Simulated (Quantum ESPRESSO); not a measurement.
# SiC (Moissanite 3C) under biaxial strain, [111] free

How do the gap, the valleys and the masses of SiC (Moissanite 3C) change in a film strained to its substrate, grown along [111]? The cell was relaxed beforehand at this level; its volume lies 1.5 % over that of the starting entry.

Main program and level: Quantum ESPRESSO 7.5; DFT PBE, scalar-relativistic, plane waves, PseudoDojo norm-conserving pseudopotentials, table sr-pbe-0.4.1-standard.

## Step 1: Set-up

It takes space group F-43m (No. 216, cubic). The conventional cell has a = 4.379 Å, b = 4.379 Å, c = 4.379 Å, α = 90.00°, β = 90.00°, γ = 90.00°. Si has 4 C at 1.90 Å nearest. Nearest to C lie 4 Si at 1.90 Å. Farther neighbours are not listed.

## Step 2: Ground state

The ground state of the cell from which the strained cells are made.

File scf.in:

```
&CONTROL
  calculation = 'scf'
  prefix      = 'x'
  outdir      = './tmp'
  pseudo_dir  = './pseudo'
  tprnfor     = .true.
  tstress     = .true.
/
&SYSTEM
  ibrav       = 0
  nat         = 2
  ntyp        = 2
  ecutwfc     = 82.0
  occupations = 'fixed'
  nbnd        = 6
/
&ELECTRONS
  conv_thr         = 1.0d-12
  mixing_beta      = 0.7
  electron_maxstep = 100
/
ATOMIC_SPECIES
 Si     28.0850  Si.upf
 C      12.0110  C.upf
CELL_PARAMETERS angstrom
     0.000000000    2.189705844    2.189705844
     2.189705844    0.000000000    2.189705844
     2.189705844    2.189705844    0.000000000
ATOMIC_POSITIONS crystal
 Si     0.000000000   0.000000000   0.000000000
 C      0.750000000   0.750000000   0.750000000
K_POINTS automatic
 8 8 8 0 0 0
```

Run with:

```bash
$ OMP_NUM_THREADS=1 mpirun -n 4 pw.x -nk 4 -in scf.in > scf.out
```

The program printed:

```text
Program PWSCF v.7.5

     This program is part of the open-source Quantum ESPRESSO suite
     for quantum simulation of materials; please cite
         "P. Giannozzi et al., J. Phys.:Condens. Matter 21 395502 (2009);
         "P. Giannozzi et al., J. Phys.:Condens. Matter 29 465901 (2017);
         "P. Giannozzi et al., J. Chem. Phys. 152 154105 (2020);
     in publications or presentations arising from this work. More details at

     Message from routine setup:
[...]
Total force =     0.000000     Total SCF correction =     0.000000

     Computing stress (Cartesian axis) and pressure

          total   stress  (Ry/bohr**3)                   (kbar)     P=        0.14
[...]
0.00000000   0.00000098  -0.00000000            0.00        0.14       -0.00
  -0.00000000  -0.00000000   0.00000098           -0.00       -0.00        0.14

     Writing all to output data dir ./tmp/x.save/ :
     XML data file, charge density, pseudopotentials, collected wavefunctions

   JOB DONE.
[key lines of the parts left out:]
!    total energy              =     -20.54023728 Ry
convergence has been achieved in  17 iterations
```

It took 3 s on 4 MPI ranks of AMD EPYC 9B14 (Zen 4), shared host; peak memory 0.08 GiB.

Numbers from this step:

* free energy: -279.4642 eV
* energy per atom: -139.7321 eV
* volume per atom: 10.50 Å³
* pressure: 0.01400 GPa
* gap on the ground-state mesh: 1.375 eV

At this level the gap is 1.37 eV on the k-mesh of the self-consistent run, which can miss the band edges.

## Step 3: Cell, strain +0 %

The unstrained member of the series.

Edit scf.in of step 2 so:

```diff
@@ -13,7 +13,8 @@
   ecutwfc     = 82.0
-  occupations = 'fixed'
-  nbnd        = 6
+  occupations = 'smearing'
+  smearing    = 'gaussian'
+  degauss     = 0.001
 /
 &ELECTRONS
-  conv_thr         = 1.0d-12
+  conv_thr         = 1.0d-10
   mixing_beta      = 0.7
```

The program printed:

```text
[banner, memory and clock lines left out]
Program PWSCF v.7.5

     Message from routine setup:
     using ibrav=0 with symmetry is DISCOURAGED, use correct ibrav instead

     G-vector sticks info

     bravais-lattice index     =            0
     lattice parameter (alat)  =       5.8519  a.u.
     unit-cell volume          =     141.7046 (a.u.)^3
     number of atoms/cell      =            2
     number of atomic types    =            2
[...]
Total force =     0.000000     Total SCF correction =     0.000000

     Computing stress (Cartesian axis) and pressure

          total   stress  (Ry/bohr**3)                   (kbar)     P=        0.14
   0.00000096  -0.00000000  -0.00000000            0.14       -0.00       -0.00
  -0.00000000   0.00000096  -0.00000000           -0.00        0.14       -0.00
  -0.00000000  -0.00000000   0.00000096           -0.00       -0.00        0.14

     XML data file, charge density, pseudopotentials, collected wavefunctions
[key lines of the parts left out:]
!    total energy              =     -20.54023728 Ry
the Fermi energy is    10.4172 ev
convergence has been achieved in  11 iterations
```

Elapsed: 2.7 s, on 4 MPI ranks; peak memory 0.08 GiB; 10 s of CPU time.

The pressure is 0.01 GPa.

The run ends at a pressure of 0.01 GPa.

## Step 4: Band edges, strain +0 %

Central differences along 13 directions give the curvature at each extremum. Two step lengths are used, which the caption names.

File bands.in:

```
&CONTROL
  verbosity = 'high'
  calculation = 'bands'
  prefix      = 'x'
  outdir      = './tmp'
  pseudo_dir  = './pseudo'
/
&SYSTEM
  nbnd = 12
  ibrav       = 0
  nat         = 2
  ntyp        = 2
  ecutwfc     = 82.0
  occupations = 'smearing'
  smearing    = 'gaussian'
  degauss     = 0.001
/
&ELECTRONS
  diago_full_acc = .true.
  diago_thr_init = 1.0d-9
  conv_thr         = 1.0d-10
  mixing_beta      = 0.7
  electron_maxstep = 100
/
ATOMIC_SPECIES
 Si     28.0850  Si.upf
 C      12.0110  C.upf
CELL_PARAMETERS angstrom
     0.000000000    2.189705844    2.189705844
     2.189705844    0.000000000    2.189705844
     2.189705844    2.189705844    0.000000000
ATOMIC_POSITIONS crystal
 Si     0.000000000   0.000000000   0.000000000
 C      0.750000000   0.750000000   0.750000000
K_POINTS crystal
 106
   0.000000000 -0.500000000 -0.500000000 1
   0.000000000 -0.486059900 -0.486059900 1
   0.013940100 -0.500000000 -0.486059900 1
   0.013940100 -0.486059900 -0.500000000 1
   0.009857139 -0.490142861 -0.480285721 1
  -0.009857139 -0.490142861 -0.500000000 1
   0.009857139 -0.480285721 -0.490142861 1
  -0.009857139 -0.500000000 -0.490142861 1
      [... 98 more points cut here ...]
```

Run with:

```bash
$ OMP_NUM_THREADS=1 mpirun -n 4 pw.x -nk 4 -in bands.in > bands.out
```

The program printed:

```text
[banner, memory and clock lines left out]
Program PWSCF v.7.5

     Atomic positions and unit cell read from directory:
     ./tmp/x.save/

     Message from routine setup:
     using ibrav=0 with symmetry is DISCOURAGED, use correct ibrav instead

     G-vector sticks info

     bravais-lattice index     =            0
     lattice parameter (alat)  =       5.8519  a.u.
     unit-cell volume          =     141.7046 (a.u.)^3
     number of atoms/cell      =            2
     number of atomic types    =            2
     number of electrons       =         8.00
[...]
23.8722  29.1678  31.3365  31.3365

          k =-0.7071 0.0197-0.0000 (  1764 PWs)   bands (ev):

    -1.0326   1.5603   6.1335   6.1355  10.7132  13.6179  23.1102  23.1430
    23.8704  29.1278  31.2269  31.3978

          k =-0.7071 0.0000 0.0197 (  1764 PWs)   bands (ev):

    -1.0326   1.5603   6.1335   6.1355  10.7132  13.6179  23.1102  23.1430
    23.8704  29.1278  31.2269  31.3978

     [... levels at further points cut ...]
          k = 0.0085-0.0085-0.0085 (  1807 PWs)   bands (ev):

    -5.9792   9.2947   9.3095   9.3095  15.3727  16.5231  16.5263  16.5263
    23.7306  23.7306  25.5521  26.4730

     XML data file, pseudopotentials, collected wavefunctions
```

Run time: 5.7 s. Hardware: 4 MPI ranks; peak memory 0.08 GiB; 22 s of CPU time.

Principal masses from central differences at 0.008 and 0.03 1/Å; none where several bands meet, where no mass tensor could be fitted or where the gap at the point is too small for a parabola; 0.04 and 0.08 1/Å away from Γ, extrapolated to zero step, since the plane-wave count jumps with k. Band extrema:

| band | point | k1 | k2 | k3 | valleys in the zone | degeneracy | E - E_VBM (eV) | direct gap there (eV) | m1 (m_e) | m2 (m_e) | m3 (m_e) | DOS mass of one valley (m_e) | conductivity mass (m_e) | non-parabolicity (1/eV) |
| --- | --- | --- | --- | --- | --- | --- | --- | --- | --- | --- | --- | --- | --- | --- |
| conduction | X | 0 | 0.5 | 0.5 | 3 | 1 | 1.375 | 4.537 | 0.228 | 0.228 | 0.677 | 0.328 | 0.293 | - |
| valence | Γ | 0 | 0 | 0 | 1 | 3 | 0 | 6.052 | - | - | - | - | - | - |

The gap is 1.375 eV. Spin–orbit coupling, left out, would remix the top valence bands.

## Step 5: Cell, strain -0.5 %

The strain in the plane is imposed. The free axis is adjusted in a few runs until its stress vanishes, with the ions relaxed where symmetry leaves them free; the last run is shown.

File relax.in:

```
&CONTROL
  calculation   = 'relax'
  prefix        = 'x'
  outdir        = './tmp'
  pseudo_dir    = './pseudo'
  tprnfor       = .true.
  tstress       = .true.
  forc_conv_thr = 1.5d-04
  etot_conv_thr = 1.0d-06
  nstep         = 40
/
&SYSTEM
  ibrav       = 0
  nat         = 2
  ntyp        = 2
  ecutwfc     = 82.0
  occupations = 'smearing'
  smearing    = 'gaussian'
  degauss     = 0.001
/
&ELECTRONS
  conv_thr         = 1.0d-10
  mixing_beta      = 0.7
  electron_maxstep = 100
/
&IONS
/
ATOMIC_SPECIES
 Si     28.0850  Si.upf
 C      12.0110  C.upf
CELL_PARAMETERS angstrom
     0.008782265    2.187539580    2.187539580
     2.187539580    0.008782265    2.187539580
     2.187539580    2.187539580    0.008782265
ATOMIC_POSITIONS crystal
 Si     0.000000000   0.000000000   0.000000000
 C      0.750000000   0.750000000   0.750000000
K_POINTS automatic
 8 8 8 0 0 0
```

Run with:

```bash
$ OMP_NUM_THREADS=1 mpirun -n 4 pw.x -nk 4 -in relax.in > relax.out
```

The program printed:

```text
[banner, memory and clock lines left out]
Program PWSCF v.7.5

     Message from routine setup:
     using ibrav=0 with symmetry is DISCOURAGED, use correct ibrav instead

     G-vector sticks info

     bravais-lattice index     =            0
     lattice parameter (alat)  =       5.8462  a.u.
     unit-cell volume          =     140.4336 (a.u.)^3
     number of atoms/cell      =            2
     number of atomic types    =            2
[...]
bfgs converged in   3 scf cycles and   2 bfgs steps
     (criteria: energy <  1.0E-06 Ry, force <  1.5E-04 Ry/Bohr)

     End of BFGS Geometry Optimization

     Final energy             =     -20.5400896326 Ry

     File ./tmp/x.bfgs deleted, as requested
Begin final coordinates

ATOMIC_POSITIONS (crystal)
Si              -0.0001936752       -0.0001936752       -0.0001936752
C                0.7501936752        0.7501936752        0.7501936752
End final coordinates

     XML data file, charge density, pseudopotentials, collected wavefunctions
[key lines of the parts left out:]
!    total energy              =     -20.54008963 Ry
the Fermi energy is    10.5564 ev
convergence has been achieved in   5 iterations
```

Wall time 6.5 s (4 MPI ranks); peak memory 0.17 GiB; 25 s of CPU time.

No atom moved by 0.005 Å in the relaxation.

With a free strain of +0.10 %, built into this cell, the stress on the free axis is gone.

## Step 6: Band edges, strain -0.5 %

File bands.in:

```
&CONTROL
  verbosity = 'high'
  calculation   = 'bands'
  prefix        = 'x'
  outdir        = './tmp'
  pseudo_dir    = './pseudo'
/
&SYSTEM
  nbnd = 12
  ibrav       = 0
  nat         = 2
  ntyp        = 2
  ecutwfc     = 82.0
  occupations = 'smearing'
  smearing    = 'gaussian'
  degauss     = 0.001
/
&ELECTRONS
  diago_full_acc = .true.
  diago_thr_init = 1.0d-9
  conv_thr         = 1.0d-10
  mixing_beta      = 0.7
  electron_maxstep = 100
/
ATOMIC_SPECIES
 Si     28.0850  Si.upf
 C      12.0110  C.upf
CELL_PARAMETERS angstrom
     0.008782265    2.187539580    2.187539580
     2.187539580    0.008782265    2.187539580
     2.187539580    2.187539580    0.008782265
ATOMIC_POSITIONS crystal
 Si    -0.000193675  -0.000193675  -0.000193675
 C      0.750193675   0.750193675   0.750193675
K_POINTS crystal
 159
   0.000000000  0.500000000  0.500000000 1
   0.000055910  0.513926309  0.513926309 1
   0.013926309  0.500055910  0.513926309 1
   0.013926309  0.513926309  0.500055910 1
   0.009886922  0.509886922  0.519694776 1
  -0.009807854  0.509807854  0.500000000 1
   0.009886922  0.519694776  0.509886922 1
  -0.009807854  0.500000000  0.509807854 1
      [... 151 more points cut here ...]
```

Run with:

```bash
$ OMP_NUM_THREADS=1 mpirun -n 4 pw.x -nk 4 -in bands.in > bands.out
```

The program printed:

```text
[banner, memory and clock lines left out]
Program PWSCF v.7.5

     Atomic positions and unit cell read from directory:
     ./tmp/x.save/

     Message from routine setup:
     using ibrav=0 with symmetry is DISCOURAGED, use correct ibrav instead

     G-vector sticks info

     bravais-lattice index     =            0
     lattice parameter (alat)  =       5.8462  a.u.
     unit-cell volume          =     140.4336 (a.u.)^3
     number of atoms/cell      =            2
     number of atomic types    =            2
     number of electrons       =         8.00
[...]
24.1094  29.3738  31.5441  31.5823

          k = 0.7085 0.0183-0.0014 (  1751 PWs)   bands (ev):

    -0.9484   1.6445   6.1942   6.2645  10.8169  13.7629  23.3226  23.3561
    24.1074  29.3345  31.4634  31.6344

          k = 0.7085-0.0014 0.0183 (  1751 PWs)   bands (ev):

    -0.9484   1.6445   6.1942   6.2645  10.8169  13.7629  23.3226  23.3561
    24.1074  29.3345  31.4634  31.6344

     [... levels at further points cut ...]
          k = 0.0682 0.0227-0.0225 (  1792 PWs)   bands (ev):

    -5.8667   9.0937   9.2821   9.3760  15.7572  16.5783  16.8487  16.9170
    23.0876  23.8334  25.9714  26.7495

     XML data file, pseudopotentials, collected wavefunctions
```

Elapsed: 7.5 s, on 4 MPI ranks; peak memory 0.17 GiB; 29 s of CPU time.

Principal masses from central differences at 0.008 and 0.03 1/Å; none where several bands meet, where no mass tensor could be fitted or where the gap at the point is too small for a parabola; 0.04 and 0.08 1/Å away from Γ, extrapolated to zero step, since the plane-wave count jumps with k; further search points (duplicates, points on the flank of a listed extremum, points without a mass tensor) are left out. Band extrema:

| band | point | k1 | k2 | k3 | valleys in the zone | degeneracy | E - E_VBM (eV) | direct gap there (eV) | m1 (m_e) | m2 (m_e) | m3 (m_e) | DOS mass of one valley (m_e) | conductivity mass (m_e) | non-parabolicity (1/eV) |
| --- | --- | --- | --- | --- | --- | --- | --- | --- | --- | --- | --- | --- | --- | --- |
| conduction | X | 0 | 0.5 | 0.5 | 3 | 1 | 1.346 | 4.511 | 0.222 | 0.233 | 0.674 | 0.327 | 0.292 | - |
| valence | Γ | 0 | 0 | 0 | 1 | 2 | 0 | 6.126 | - | - | - | - | - | - |

The gap is 1.346 eV, -29 meV against the first member of the series.

## Step 7: Cell, strain +0.5 %

Edit relax.in of step 5 so:

```diff
@@ -31,5 +31,5 @@
 CELL_PARAMETERS angstrom
-     0.008782265    2.187539580    2.187539580
-     2.187539580    0.008782265    2.187539580
-     2.187539580    2.187539580    0.008782265
+    -0.008651108    2.192003265    2.192003265
+     2.192003265   -0.008651108    2.192003265
+     2.192003265    2.192003265   -0.008651108
 ATOMIC_POSITIONS crystal
```

Run with:

```bash
$ OMP_NUM_THREADS=1 mpirun -n 4 pw.x -nk 4 -in relax.in > relax.out
```

The program printed:

```text
[banner, memory and clock lines left out]
Program PWSCF v.7.5

     Message from routine setup:
     using ibrav=0 with symmetry is DISCOURAGED, use correct ibrav instead

     G-vector sticks info

     bravais-lattice index     =            0
     lattice parameter (alat)  =       5.8581  a.u.
     unit-cell volume          =     142.9926 (a.u.)^3
     number of atoms/cell      =            2
     number of atomic types    =            2
[...]
bfgs converged in   3 scf cycles and   2 bfgs steps
     (criteria: energy <  1.0E-06 Ry, force <  1.5E-04 Ry/Bohr)

     End of BFGS Geometry Optimization

     Final energy             =     -20.5401070703 Ry

     File ./tmp/x.bfgs deleted, as requested
Begin final coordinates

ATOMIC_POSITIONS (crystal)
Si               0.0001803863        0.0001803863        0.0001803863
C                0.7498196137        0.7498196137        0.7498196137
End final coordinates

     XML data file, charge density, pseudopotentials, collected wavefunctions
[key lines of the parts left out:]
!    total energy              =     -20.54010707 Ry
the Fermi energy is    10.2794 ev
convergence has been achieved in   5 iterations
```

The job ended after 6.3 s (4 MPI ranks; peak memory 0.17 GiB).

Hardly anything moved in the relaxation; the energy changed by under 0.2 meV an atom.

With a free strain of -0.09 %, built into this cell, the stress on the free axis is gone.

## Step 8: Band edges, strain +0.5 %

File bands.in:

```
&CONTROL
  verbosity = 'high'
  calculation   = 'bands'
  prefix        = 'x'
  outdir        = './tmp'
  pseudo_dir    = './pseudo'
/
&SYSTEM
  nbnd = 12
  ibrav       = 0
  nat         = 2
  ntyp        = 2
  ecutwfc     = 82.0
  occupations = 'smearing'
  smearing    = 'gaussian'
  degauss     = 0.001
/
&ELECTRONS
  diago_full_acc = .true.
  diago_thr_init = 1.0d-9
  conv_thr         = 1.0d-10
  mixing_beta      = 0.7
  electron_maxstep = 100
/
ATOMIC_SPECIES
 Si     28.0850  Si.upf
 C      12.0110  C.upf
CELL_PARAMETERS angstrom
    -0.008651108    2.192003265    2.192003265
     2.192003265   -0.008651108    2.192003265
     2.192003265    2.192003265   -0.008651108
ATOMIC_POSITIONS crystal
 Si     0.000180386   0.000180386   0.000180386
 C      0.749819614   0.749819614   0.749819614
K_POINTS crystal
 106
   0.000000000  0.500000000  0.500000000 1
  -0.000055075  0.513954726  0.513954726 1
   0.013954726  0.499944925  0.513954726 1
   0.013954726  0.513954726  0.499944925 1
   0.009828538  0.509828538  0.519734963 1
  -0.009906425  0.509906425  0.500000000 1
   0.009828538  0.519734963  0.509828538 1
  -0.009906425  0.500000000  0.509906425 1
      [... 98 more points cut here ...]
```

Run with:

```bash
$ OMP_NUM_THREADS=1 mpirun -n 4 pw.x -nk 4 -in bands.in > bands.out
```

The program printed:

```text
[banner, memory and clock lines left out]
Program PWSCF v.7.5

     Atomic positions and unit cell read from directory:
     ./tmp/x.save/

     Message from routine setup:
     using ibrav=0 with symmetry is DISCOURAGED, use correct ibrav instead

     G-vector sticks info

     bravais-lattice index     =            0
     lattice parameter (alat)  =       5.8581  a.u.
     unit-cell volume          =     142.9926 (a.u.)^3
     number of atoms/cell      =            2
     number of atomic types    =            2
     number of electrons       =         8.00
[...]
23.6482  28.9646  31.0519  31.0872

          k = 0.7057 0.0211 0.0014 (  1770 PWs)   bands (ev):

    -1.1165   1.4765   6.0066   6.0743  10.6079  13.4754  22.8887  22.9249
    23.6466  28.9239  30.9485  31.1462

          k = 0.7057 0.0014 0.0211 (  1770 PWs)   bands (ev):

    -1.1165   1.4765   6.0066   6.0743  10.6079  13.4754  22.8887  22.9249
    23.6466  28.9239  30.9485  31.1462

     [... levels at further points cut ...]
          k = 0.0085-0.0085-0.0085 (  1809 PWs)   bands (ev):

    -6.0209   9.1656   9.1793   9.2320  15.1468  16.3093  16.3120  16.4429
    23.5652  23.5660  25.3031  26.2788

     XML data file, pseudopotentials, collected wavefunctions
```

Wall time 6.3 s (4 MPI ranks); peak memory 0.17 GiB.

Principal masses from central differences at 0.008 and 0.03 1/Å; none where several bands meet, where no mass tensor could be fitted or where the gap at the point is too small for a parabola; 0.04 and 0.08 1/Å away from Γ, extrapolated to zero step, since the plane-wave count jumps with k. Band extrema:

| band | point | k1 | k2 | k3 | valleys in the zone | degeneracy | E - E_VBM (eV) | direct gap there (eV) | m1 (m_e) | m2 (m_e) | m3 (m_e) | DOS mass of one valley (m_e) | conductivity mass (m_e) | non-parabolicity (1/eV) |
| --- | --- | --- | --- | --- | --- | --- | --- | --- | --- | --- | --- | --- | --- | --- |
| conduction | X | 0 | 0.5 | 0.5 | 3 | 1 | 1.346 | 4.492 | 0.224 | 0.234 | 0.68 | 0.329 | 0.294 | - |
| valence | Γ | 0 | 0 | 0 | 1 | 1 | 0 | 5.902 | 0.205 | 1.72 | 1.72 | 0.846 | 0.497 | - |

The gap is 1.346 eV, -29 meV against the first member of the series.

(Part 1 of 3 ends here.)

[Launcher and loader lines and one remark on files are left out of these logs.]

[Logs are printed without paths, hosts, clocks, repeated set-up lines and the standing remarks that a program may print on its own settings, such as how far it seeks lower states.]

[Hosts, paths, dates, database ids (printed as entryN), source tags and the programs' standing remarks are cut or masked in the printed files.]
